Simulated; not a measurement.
# From PBEsol to G0W0: Ta3SBr7 (layers cut from the bulk crystal), part 2 of 3

Wanted: the fundamental gap of Ta3SBr7 (layers cut from the bulk crystal) with a many-body correction, and what it costs.

PBEsol, then G0W0 on it, plane waves, PAW. Known limits of the many-body steps: not at the basis limit; coarse mesh for a sheet; no spin-orbit coupling.

So far: The structure; Relaxing the structure.

## (3) Bands along the symmetry lines

The cheap functional maps the bands first; the places of the edges decide which points the dearer methods must see.

This step: DFT, PBEsol, plane waves, PAW.

The cell differs from the one that the last finished run ended in (c 34.100 → 30.100 Å).

Contents of input.yaml:

```yaml
crystal:
  lattice:
    - [6.9677561323, 0.0006758079, 0.0]
    - [-3.4844726573, 6.0339105293, 0.0]
    - [0.0, 0.0, 30.1]
  atoms:
    - { symbol: S, position: [0.3556310482, 0.6443689518, 0.4427540215] }
    - { symbol: Br, position: [0.3621912545, 0.1476464251, 0.453756065] }
    - { symbol: Br, position: [0.8523535749, 0.6378087455, 0.453756065] }
    - { symbol: Br, position: [0.8523606638, 0.1476393362, 0.4537533043] }
    - { symbol: Ta, position: [0.2198581253, 0.7801418747, 0.5004988422] }
    - { symbol: Ta, position: [0.627176084, 0.7801413675, 0.500498784] }
    - { symbol: Ta, position: [0.2198586325, 0.372823916, 0.500498784] }
    - { symbol: Br, position: [0.02229874, 0.97770126, 0.5464805061] }
    - { symbol: Br, position: [0.0156077695, 0.4743577109, 0.557244371] }
    - { symbol: Br, position: [0.5256422891, 0.9843922305, 0.557244371] }
    - { symbol: Br, position: [0.5256387583, 0.4743612417, 0.5572459785] }
  periodic: [true, true, false]
kpoints:
  mp_grid: { grid: [3, 3, 1] }
  band_path:
    path:
      - [0, 0, 0]
      - [0.5, 0, 0]
      - [0.3333333333333, 0.3333333333333, 0]
      - [0, 0, 0]
    npoints: 10
hamiltonian:
  xc: pbesol
scf:
  occupations: { method: fermi_dirac, width: 0.02 }
  n_extra_bands: 7
output:
  eigenvalues: true
  forces: true
  stress: true
  write_density: true
  write_potential: true
  elf: true
  volumetric_format: npy
```

Command:

```console
$ dft run input.yaml --threads 8 --pin off --max-ram 17510MiB --backend cpu --events-out ev --progress --plain --runs-dir out
```

Numbers of over 12 decimals in the logs are rounded to 6 here.

What it wrote:

```text
Warning: the atoms were moved onto the symmetric positions of the space group found under crystal.symmetry.tolerance 1.0e-5 (fractional; no operation is sought that the atoms, as they stand in a round, miss by more than twice it, and no atom is moved by as much as it), and the run uses the moved positions. Before a round's move an operation carried an atom to 1.33e-4 Å from where it should land, the largest such dist [...]
[...]
Crystal: 11 atoms, lattice volume = 1265.560 Å³
Basis set: ecut = 420 eV, 24779 PW (Γ), exchange–correlation on 96×96×432 points (8 copies of the dense FFT grid, shifted against one another)
Bands: 54, of which v1, the nominal top of the filled ones, is band 47 counted from 1 (46 counted from 0)
Symmetry: 6 space group operations
[...]
k-points: 3 of 9 (time reversal used)
[...]
SCF iter   1: F=—  HF=-49470.157787 eV  |F-HF|=—  |Δ(HF+E_count)|=         —  Δρ=2.87e-3  dr2=1.57e-1  ethr=1.77e-3  ⟨swp⟩=12.3  Hψ=1004  notcnv=0  defer=1
[...]
SCF iter   9: F=-49470.138892 eV  HF=-49470.138892 eV  |F-HF|=2.65e-8  |Δ(HF+E_count)|=   1.24e-7  Δρ=7.03e-7  dr2=7.71e-9  ethr=1.06e-10  ⟨swp⟩=28.0  Hψ=1930  notcnv=0
SCF 1 converged in 9 iterations: F = -49470.138892 eV  dr2 = 7.71e-9
[...]
NSCF: frozen V_eff on 31 k-points
SCF converged after 9 iterations
Free energy (F): -49470.138892 eV
[...]
Internal energy: -49470.138892 eV  (E = F + TS)
E sigma→0 (E₀):  -49470.138892 eV
Fermi energy:    -4.628994 eV
[...]
--- Forces (eV/Å), atoms counted from 1 ---
  atom   1  S      0.00000000    -0.00000000    -0.04401684
  atom   2  Br    -0.00442482    -0.00255525    -0.03863229
  atom   3  Br    -0.00000050     0.00510963    -0.03863229
  atom   4  Br     0.00442532    -0.00255438    -0.03863229
  atom   5  Ta     0.00187651    -0.00108316    -0.00159621
  atom   6  Ta    -0.00187630    -0.00108353    -0.00159621
  atom   7  Ta    -0.00000021     0.00216668    -0.00159621
  atom   8  Br    -0.00000000     0.00000000     0.03634304
  atom   9  Br     0.00665318     0.00384208     0.04278477
  atom  10  Br     0.00000075    -0.00768287     0.04278477
  atom  11  Br    -0.00665393     0.00384078     0.04278477
  max |Σ_I F_I| component: 4.99e-6 eV/Å
--- 2D stress c σ (N/m, compression-positive) ---
        0.873803      -0.000000       0.000000
       -0.000000       0.873803       0.000000
        0.000000       0.000000       0.000000
  P = ½ c Tr σ = 0.8738 N/m
--- Band table (eV) ---
  k-point 0: bands = [... 43 lower, -6.5180, -5.7728, -5.2513, -5.2513, -4.0889, -3.1025, -3.1025, -2.2509 (-2.2509°), ... 3 higher]
  k-point 1: bands = [... 43 lower, -6.6897, -5.7586, -5.2116, -5.1213, -4.1506, -3.0516, -3.0453, -2.4766, ... 3 higher]
  k-point 2: bands = [... 43 lower, -7.0962, -5.6109, -5.2391, -5.0970, -4.1150, -3.2576, -2.8232, -2.4712, ... 3 higher]
  ° read free of the cell's end (the report's vacuum.weakly_bound_levels)
```

Elapsed: 16 s, on 8 threads of Arm Neoverse V2, shared host; peak memory 3.9 GiB; 2 min of CPU time.

In the SCF lines HF is the Harris–Foulkes energy and dr2 the Hartree energy of the density residual, in eV; the loop may stop once dr2 is under the threshold and the program's other checks hold. Hψ counts applications of the Hamiltonian.

This step gave:

```
filled bands                    : 47
gap                             : 0.8747 eV
valence top at                  : M
conduction bottom at            : M
least direct gap                : 0.8747 eV
cell height                     : 30.1 Å
thickness between outer atoms   : 3.446 Å
ionisation potential (top face) : 4.623 eV
electron affinity (top face)    : 3.748 eV
```

The gap is direct, at (0.500, 0.000, 0.000).

Electronic bands along the path, in eV, zero at the top of the highest nominally filled band:

| point | band 44 | band 45 | band 46 | band 47 | band 48 | band 49 | band 50 | band 51 |
| --- | --- | --- | --- | --- | --- | --- | --- | --- |
| Γ | -1.44 | -0.69 | -0.17 | -0.17 | 0.99 | 1.98 | 1.98 | 2.83 |
| halfway | -1.55 | -0.69 | -0.13 | -0.08 | 0.97 | 2.00 | 2.02 | 2.72 |
| M | -1.66 | -0.67 | -0.14 | 0.00 | 0.87 | 2.06 | 2.07 | 2.50 |
| halfway | -1.84 | -0.59 | -0.15 | -0.01 | 0.92 | 1.90 | 2.21 | 2.56 |
| K | -2.01 | -0.53 | -0.16 | -0.02 | 0.97 | 1.82 | 2.26 | 2.61 |
| halfway | -1.66 | -0.66 | -0.14 | -0.05 | 0.97 | 1.93 | 2.10 | 2.71 |
| Γ | -1.44 | -0.69 | -0.17 | -0.17 | 0.99 | 1.98 | 1.98 | 2.83 |

ELF in the ca plane at fractional y = 0.638, with atoms of S and Br within 0.2 Å of it. It is the smooth field of the valence electrons, not physical close to the nuclei.

Ten even steps from '0' (0.00) to '9' (0.93), each cell a mean:
```
00000000000000025788899621234442100000000000
00000000000000147896248841011110000000000000
00000000000000247993017840000000000000000000
00000000000000147995248841001100000000000000
00000000000000025788788621134432100000000000
00000000000000001357776311367775310000000000
00000000000000000012331111378887531000000000
00000000000000000011111342268887531000000000
00000000000000012455532453257876420000000000
00000000000000246888863343235554210000000000
00000000000001478997785334322221000000000000
00000000000002589981376456521000000000000000
00000000000002589981276446521000000000000000
00000000000001478997785334322110000000000000
00000000000000247888863343235554200000000000
00000000000000013455532453257876420000000000
00000000000000000011211342268887531000000000
00000000000000000012321111378887531000000000
00000000000000001356775211367775320000000000
```
Columns run along c (16.0 Å, from fractional 0.21 to 0.74 of the cell), rows up along a (7.0 Å). Atoms in or near the plane, at fractional coordinates: S at (0.44, 0.36), Br at (0.45, 0.85).

Electrostatic potential energy in the ca plane at fractional y = 0.638, with atoms of S and Br within 0.2 Å of it. With pseudopotentials it is smooth inside the atoms' cores, unlike the true potential.

Ten even steps from '0' (-34 eV) to '9' (0 eV), each cell a mean:
```
99999999999999999999851137888988899999999999
99999999999999999999600004899999999999999999
99999999999999999998500003899999999999999999
99999999999999999999600004899999999999999999
99999999999999999999841037888998999999999999
99999999999999999999987777777888889999999999
99999999999999999999999876446776789999999999
99999999999999999999999874224666689999999999
99999999999999999999998874224677789999999999
99999999999999999999865676445788899999999999
99999999999999999998400267777889999999999999
99999999999999999997100047888899999999999999
99999999999999999996100047888999999999999999
99999999999999999998400167777889999999999999
99999999999999999999865676445788899999999999
99999999999999999999998874224677789999999999
99999999999999999999999874224666789999999999
99999999999999999999999876446776789999999999
99999999999999999999987777777887889999999999
```
Columns run along c (16.0 Å, from fractional 0.18 to 0.71 of the cell; values clipped at the 3rd and 97th percentile), rows up along a (7.0 Å). Atoms in or near the plane, at fractional coordinates: S at (0.44, 0.36), Br at (0.45, 0.85).

## (4) The quasiparticle correction

G0W0 replaces the xc potential by the self-energy, built once from these orbitals. Only a window of levels is corrected, while the sums run over the empty bands that the input names.

This step: G0W0 on PBEsol, plane waves, PAW.

input.yaml, the sections that differ from step 3:

```yaml
kpoints:
  mp_grid: { grid: [3, 3, 1] }
scf:
  occupations: { method: fixed }
  convergence: { dr2_threshold: 1.0e-10 }
gw:
  n_empty_bands: 1016
  ecut_chi: 50.0
  qp_bands: [v3, c3]
  qp_kpoints: band_edges
  screening: { model: contour_deformation }
# crystal, hamiltonian: as in step 3
# output: removed
```

What it wrote:

```text
[...]
Crystal: 11 atoms, lattice volume = 1265.560 Å³
Basis set: ecut = 420 eV, 24779 PW (Γ)
Bands: 58, of which v1, the nominal top of the filled ones, is band 47 counted from 1 (46 counted from 0)
Symmetry: 6 space group operations
[...]
k-points: 3 of 9 (time reversal used)
[...]
SCF iter   1: F=—  HF=-49470.156499 eV  |F-HF|=—  |Δ(HF+E_count)|=         —  Δρ=2.86e-3  dr2=1.55e-1  ethr=1.77e-3  ⟨swp⟩=8.0  Hψ=888  notcnv=0  defer=25
[...]
SCF iter  11: F=-49470.139135 eV  HF=-49470.139135 eV  |F-HF|=2.91e-11  |Δ(HF+E_count)|=  3.57e-10  Δρ=5.83e-8  dr2=9.17e-11  ethr=1.00e-12  ⟨swp⟩=22.7  Hψ=1120  notcnv=0
SCF 1 converged in 11 iterations: F = -49470.139135 eV  dr2 = 9.17e-11
[...]
G₀W₀ screening: q 1/3
[... further progress lines ...]
[...]
SCF converged after 11 iterations
Free energy (F): -49470.139135 eV
[...]
Internal energy: -49470.139135 eV  (E = F + TS)
E sigma→0 (E₀):  -49470.139135 eV
Fermi energy:    -5.097025 eV
[...]
--- Band table (eV) ---
  k-point 0: bands = [... 43 lower, -6.5180, -5.7728, -5.2513, -5.2513, -4.0889, -3.1025, -3.1025, -2.2509 (-2.2509°), ... 7 higher]
  k-point 1: bands = [... 43 lower, -6.6897, -5.7586, -5.2115, -5.1213, -4.1506, -3.0516, -3.0453, -2.4766, ... 7 higher]
  k-point 2: bands = [... 43 lower, -7.0961, -5.6109, -5.2391, -5.0970, -4.1150, -3.2576, -2.8231, -2.4712, ... 7 higher]
  ° read free of the cell's end (the report's vacuum.weakly_bound_levels)
--- G₀W₀: contour deformation, 7 samples at zero and on the imaginary axis and 1 off it, 9 q-points, 1016 empty bands' worth ---
  eigenvalues of the whole cell's RPA ε∞ on this k-mesh (on a slab, of 1 + 4πα/V) = 1.1581, 2.3927, 2.3927; static W/v taken at q = 0 is 0.596274
  gw.qp_kpoints: band_edges: 3 of 3 stored k-points solved, in 1 pass; an edge of the gap read off the rows below is read off those points alone
  `?` marks the rows in doubt; gw_qp.tsv's column doubts and the gw_qp event give each row's grounds
    ik  band        ε_KS         Σx   Σc(E_QP)       V_xc       Z   E_QP_lin       E_QP  E_QP is
     0    45     -5.7728   -18.0585     1.2122   -16.5902  0.7121    -6.0366    -6.0290  root
     0    46     -5.2513   -17.8524     0.9046   -16.7256  0.7109    -5.4775    -5.4734  root
     0    47     -5.2513   -17.8524     0.9046   -16.7256  0.7109    -5.4775    -5.4734  root
     0    48     -4.0889   -12.1365    -3.5528   -16.7592  0.7124    -3.1472    -3.0189  root ?
     0    49     -3.1025   -13.0761    -4.3301   -18.2808  0.7067    -2.0961    -2.2280  root ?
     0    50     -3.1025   -13.0761    -4.3301   -18.2808  0.7067    -2.0961    -2.2280  root ?
     1    45     -5.7586   -18.3009     1.2776   -16.7792  0.7084    -6.0096    -6.0027  root
     1    46     -5.2115   -18.3683     0.9611   -17.2213  0.7087    -5.3999    -5.3973  root
     1    47     -5.1213   -18.0711     0.8662   -17.0051  0.7170    -5.3237    -5.3211  root
     1    48     -4.1506   -12.4637    -3.6053   -16.8795  0.7169    -3.2174    -3.3401  root ?
     1    49     -3.0516   -12.4301    -4.4710   -17.7570  0.7084    -2.0733    -2.1958  root ?
     1    50     -3.0453   -13.0580    -4.1457   -18.4405  0.6896    -2.0611    -1.8085  root ?
     2    45     -5.6109   -18.7283     1.3987   -17.0647  0.7173    -5.8816    -5.8758  root
     2    46     -5.2391   -18.1933     0.9153   -17.1021  0.7070    -5.4174    -5.4149  root
     2    47     -5.0970   -18.5108     0.9127   -17.4299  0.7149    -5.2669    -5.2652  root
     2    48     -4.1150   -12.6465    -3.3290   -17.0239  0.7146    -3.1918    -3.0666  root ?
     2    49     -3.2576   -12.5042    -4.5432   -17.9407  0.6720    -2.3054    -2.3644  root ?
     2    50     -2.8231   -12.5891    -4.2934   -18.0502  0.9016    -1.5609    -1.6554  root
```

Run time: 8.7 min. Hardware: 8 threads; peak memory 9 GiB.

Numbers from this step:

| Item | Value |
| --- | --- |
| bands summed | 1063 |
| plane waves in the screening matrix | 989 |
| q-points in the mesh | 9 |
| G0W0 gap on the mesh | 1.925 eV |
| k of the valence top | 0.3333, 0.3333, 0 |
| k of the conduction bottom | 0, 0.3333, 0 |
| starting gap on the mesh | 0.9465 eV |
| Z at the valence top | 0.7149 |
| Z at the conduction bottom | 0.7169 |
| least direct G0W0 gap on the computed points | 1.981 eV |

The gap on the mesh goes from 0.95 eV to 1.93 eV, a correction of +0.98 eV. The program marks an edge row as in doubt. Between the two edge states, bare exchange in place of the xc potential would open the gap by 5.50 eV, and correlation takes back 4.52 eV. The start differs from the 0.87 eV found before because this mesh misses an edge.

Limits: finite bands, cutoff and mesh; coarse mesh for a sheet; no spin-orbit coupling. v1 is the top filled band, c1 the lowest empty one. The levels before and after the correction (eV, zero at the valence-band top of each column):

|  | conduction bottom | valence top |
| --- | --- | --- |
| Kohn-Sham | 0.95 | 0.00 |
| G0W0 | 1.93 | 0.00 |

|  | level | occupation | energy (eV) |
| --- | --- | --- | --- |
| Kohn-Sham | (0 0.333 0) v3 | 2 | -0.662 |
| Kohn-Sham | (0 0.333 0) v2 | 2 | -0.115 |
| Kohn-Sham | (0 0.333 0) v1 | 2 | -0.024 |
| Kohn-Sham | (0 0.333 0) c1 | 0 | 0.946 |
| Kohn-Sham | (0 0.333 0) c2 | 0 | 2.045 |
| Kohn-Sham | (0 0.333 0) c3 | 0 | 2.052 |
| Kohn-Sham | (0.333 0.333 0) v3 | 2 | -0.514 |
| Kohn-Sham | (0.333 0.333 0) v2 | 2 | -0.142 |
| Kohn-Sham | (0.333 0.333 0) v1 | 2 | 0.000 |
| Kohn-Sham | (0.333 0.333 0) c1 | 0 | 0.982 |
| Kohn-Sham | (0.333 0.333 0) c2 | 0 | 1.839 |
| Kohn-Sham | (0.333 0.333 0) c3 | 0 | 2.274 |
| G0W0 | (0 0.333 0) v3 | 2 | -0.738 |
| G0W0 | (0 0.333 0) v2 | 2 | -0.132 |
| G0W0 | (0 0.333 0) v1 | 2 | -0.056 |
| G0W0 | (0 0.333 0) c1 | 0 | 1.925 |
| G0W0 | (0 0.333 0) c2 | 0 | 3.069 |
| G0W0 | (0 0.333 0) c3 | 0 | 3.457 |
| G0W0 | (0.333 0.333 0) v3 | 2 | -0.611 |
| G0W0 | (0.333 0.333 0) v2 | 2 | -0.150 |
| G0W0 | (0.333 0.333 0) v1 | 2 | 0.000 |
| G0W0 | (0.333 0.333 0) c1 | 0 | 2.199 |
| G0W0 | (0.333 0.333 0) c2 | 0 | 2.901 |
| G0W0 | (0.333 0.333 0) c3 | 0 | 3.610 |

How the two edges are built up, in eV (the quasiparticle level is the starting level plus Σx plus Σc less Vxc):

| run | edge | start | Σx | Σc | Vxc | Z | QP |
| --- | --- | --- | --- | --- | --- | --- | --- |
| G0W0 | valence top | -5.10 | -18.51 | 0.91 | -17.43 | 0.71 | -5.27 |
| G0W0 | conduction bottom | -4.15 | -12.46 | -3.61 | -16.88 | 0.72 | -3.34 |

The mesh misses an edge: the PBEsol gap is 0.95 eV on it and 0.87 eV over path and its own mesh together. Taking the shift of +0.98 eV as rigid gives 1.85 eV for the zone.

[end of part 2 of 3]

[Paths, hosts, dates, memory and timing lines, banners, echoed tables and standing remarks are left out of the program output.]

[Logs are printed without paths, hosts, clocks, repeated set-up lines and the standing remarks that a program may print on its own settings, such as how far it seeks lower states.]

[Runs of the session that timed out or met a known fault of the program may be left out.]

[Cells called generated may have been cut or substituted from an entry of the Crystallography Open Database or the Materials Project.]

[Hosts, paths, dates, database ids (printed as entryN), source tags and the programs' standing remarks are cut or masked in the printed files.]
